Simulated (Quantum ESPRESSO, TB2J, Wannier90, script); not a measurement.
# TiAg: do exchange couplings predict the energies of magnetic orders?, part 2 of 2

Aim: exchange couplings of TiAg from a Wannier model, and a test of them on the energies of other orders.

Quantum ESPRESSO, Wannier90 and TB2J; PBE, plane waves, collinear spins.

So far. Step 2 (Collinear state): The run ends ferromagnetic, in the typed pattern.

## Step 7: Couplings by TB2J, mesh 9×9×7

TB2J builds Green's functions from the two spin models and rotates the on-site exchange splitting of each magnetic atom.

On the command line:

```console
> OMP_NUM_THREADS=1 wann2J.py --posfile POSCAR --efermi 15.6295 --kmesh 9 9 7 --elements Ti --prefix_up w_up --prefix_down w_dn --emin -8.6 --nz 60 --rcut 8 --np 1 --output_path TB2J_results > tb2j.out
```

Numbers of over 12 decimals in the logs are rounded to 6 here.

The log of the run:

```text
TB2J version 0.9.22
Copyright (C) 2018-2026  TB2J group.
This software is distributed with the 2-Clause BSD License, without any warranty. For more details, see the LICENSE file delivered with this software.
Reading atomic structure from file ./POSCAR.
Reading Wannier90 hamiltonian: spin up.
Reading Wannier90 hamiltonian: spin down.
Starting to calculate exchange.
Using CPU for calculation.
starting to prepare eigenvalues and eigenvectors for 567 k-points...
Finished preparing eigenvalues and eigenvectors.
starting to prepare eigenvalues and eigenvectors for 567 k-points...
Finished preparing eigenvalues and eigenvectors.
A gap is found at -8.001401, set emin to it.
Green's function Calculation started.
All calculation finished. The results are in TB2J_results directory.
```

The first shells (meV; mean, least and largest); the sums below use all pairs:

| pair | distance (Å) | pairs | mean | least | largest |
| --- | --- | --- | --- | --- | --- |
| Ti-Ti | 2.902 | 4 | 12.9 | 12.9 | 12.9 |
| Ti-Ti | 4.077 | 2 | 0.919 | 0.919 | 0.919 |
| Ti-Ti | 4.104 | 4 | -1.28 | -1.28 | -1.28 |
| Ti-Ti | 5.004 | 8 | -0.580 | -0.580 | -0.579 |
| Ti-Ti | 5.785 | 8 | 0.0840 | 0.0832 | 0.0856 |
| Ti-Ti | 5.804 | 4 | -4.33 | -4.33 | -4.33 |
| Ti-Ti | 6.489 | 8 | 0.658 | 0.658 | 0.659 |
| Ti-Ti | 7.093 | 8 | 0.0134 | 0.0126 | 0.0141 |

## Step 8: Order with parallel moments +

Each order is converged on its own, with no rigid moments, to test what the couplings predict.

The input, order.in:

```
&control
  calculation = 'scf', prefix = 'w', outdir = './tmp', pseudo_dir = './pseudo'
/
&system
  ibrav = 0, nat = 2, ntyp = 2
  ecutwfc = 71
  occupations = 'smearing', smearing = 'fd', degauss = 0.003675
  nspin = 2
  starting_magnetization(1) = 0.125
/
&electrons
  conv_thr = 1e-07, mixing_beta = 0.25, mixing_mode = 'local-TF', electron_maxstep = 100
/
CELL_PARAMETERS angstrom
 2.90200000 0.00000000 0.00000000
 0.00000000 2.90200000 0.00000000
 0.00000000 0.00000000 4.07700000
ATOMIC_SPECIES
 Ti 1.0 Ti.upf
 Ag 1.0 Ag.upf
ATOMIC_POSITIONS crystal
 Ti 0.50000000 0.50000000 0.50000000
 Ag 0.00000000 0.00000000 0.00000000
K_POINTS automatic
 10 10 8 0 0 0
```

On the command line:

```console
> OMP_NUM_THREADS=1 mpirun -n 4 pw.x -nk 4 -in order.in > order.out
```

The log of the run:

```text
[excerpt: banner, timings and solver notes left out]
[banner, memory and clock lines left out]
     bravais-lattice index     =            0
     lattice parameter (alat)  =       5.4840  a.u.
     unit-cell volume          =     231.7033 (a.u.)^3
     number of atoms/cell      =            2
     number of atomic types    =            2
     number of electrons       =        31.00
[...]
xc contribution           =     -63.74966031 Ry
     ewald contribution        =    -291.86306853 Ry
     total magnetization       =     0.99 Bohr mag/cell
     absolute magnetization    =     0.99 Bohr mag/cell
     convergence has been achieved in  13 iterations
     XML data file, charge density, pseudopotentials, collected wavefunctions
                                        0.00s GPU  (    2299 calls)
                                        0.00s GPU  (    2299 calls)
[key lines of the parts left out:]
!    total energy              =    -428.73451108 Ry
the Fermi energy is    15.6944 ev
```

The job ended after 34 s (4 MPI ranks; 2.3 min of CPU time).

The typed signs were kept, and the largest moment is 0.75 μB.

## Step 9: Order antiferro q=(0,1/2,1/2) +−

The next order is run with the same settings on a mesh of roughly like spacing.

The input, order.in:

```
&control
  calculation = 'scf', prefix = 'w', outdir = './tmp', pseudo_dir = './pseudo'
/
&system
  ibrav = 0, nat = 4, ntyp = 3
  ecutwfc = 71
  occupations = 'smearing', smearing = 'fd', degauss = 0.003675
  nspin = 2
  starting_magnetization(1) = 0.125
  starting_magnetization(2) = -0.125
/
&electrons
  conv_thr = 1e-07, mixing_beta = 0.25, mixing_mode = 'local-TF', electron_maxstep = 100
/
CELL_PARAMETERS angstrom
 2.90200000 0.00000000 0.00000000
 0.00000000 5.80400000 0.00000000
 0.00000000 2.90200000 4.07700000
ATOMIC_SPECIES
 Ti1 1.0 Ti.upf
 Ti2 1.0 Ti.upf
 Ag 1.0 Ag.upf
ATOMIC_POSITIONS crystal
 Ti1 0.50000000 0.00000000 0.50000000
 Ti2 0.50000000 0.50000000 0.50000000
 Ag 0.00000000 0.00000000 0.00000000
 Ag 0.00000000 0.50000000 0.00000000
K_POINTS automatic
 10 8 8 0 0 0
```

The log of the run:

```text
[excerpt: banner, timings and solver notes left out]
[banner, memory and clock lines left out]
     bravais-lattice index     =            0
     lattice parameter (alat)  =       5.4840  a.u.
     unit-cell volume          =     463.4065 (a.u.)^3
     number of atoms/cell      =            4
     number of atomic types    =            3
     number of electrons       =        62.00
[...]
xc contribution           =    -127.47667694 Ry
     ewald contribution        =    -583.72613706 Ry
     total magnetization       =     0.00 Bohr mag/cell
     absolute magnetization    =     1.25 Bohr mag/cell
     convergence has been achieved in  14 iterations
     XML data file, charge density, pseudopotentials, collected wavefunctions
                                        0.00s GPU  (    4938 calls)
                                        0.00s GPU  (    4938 calls)
[key lines of the parts left out:]
!    total energy              =    -857.46530699 Ry
the Fermi energy is    15.6672 ev
```

It took 3.8 min on 4 MPI ranks; 15 min of CPU time.

The typed signs were kept, and the largest moment is 0.50 μB.

## Step 10: The test

With E = −Σ J e·e over ordered pairs, the couplings give each order's energy by summing J times the product of the signs. Wavevectors q are fractions of the reciprocal vectors of the primitive cell. Both columns are counted from the first order, in meV a magnetic atom.

| order | largest moment (μB) | self-consistent | from the couplings |
| --- | --- | --- | --- |
| ferro + | 0.75 | 0.0 | 0.0 |
| antiferro q=(0,1/2,1/2) +− | 0.50 | 25.3 | 46.5 |

## Step 11: Summary of results

| Quantity | Value |
| --- | --- |
| energy of antiferro q=(0,1/2,1/2) +− above the first order | 25.3 meV self-consistent, 46.5 meV from the couplings |

For antiferro q=(0,1/2,1/2) +− the couplings predict 46.5 meV and the self-consistent runs give 25.3 meV, a ratio of 1.84. The moment changes from 0.75 to 0.50 μB, so the two orders aren't linked by a rigid rotation alone. Of the orders run, ferro + lies lowest. The couplings were taken on one mesh alone. The couplings reach to 7.7 Å, describe small rotations about one state, and rest on the on-site splitting alone; TB2J also has known faults with misplaced Wannier centres. Not compared: antiferro q=(1/2,1/2,0) +− (left its typed signs). Further orders were not tried.

[Logs and program files are shortened in this print: banners, set-up blocks, solver, clock and traceback lines can be left out without a mark of their own.]

[Logs are printed without paths, hosts, clocks, repeated set-up lines and the standing remarks that a program may print on its own settings, such as how far it seeks lower states.]

[Hosts, paths, dates, database ids (printed as entryN), source tags and the programs' standing remarks are cut or masked in the printed files.]

[Where a cell is said to come from a database of computed structures, the database is the Materials Project.]

[Lattice constants of own cells that a recipe calls measured were typed without a cited source.]

[This study's Quantum ESPRESSO runs used version 7.5.]
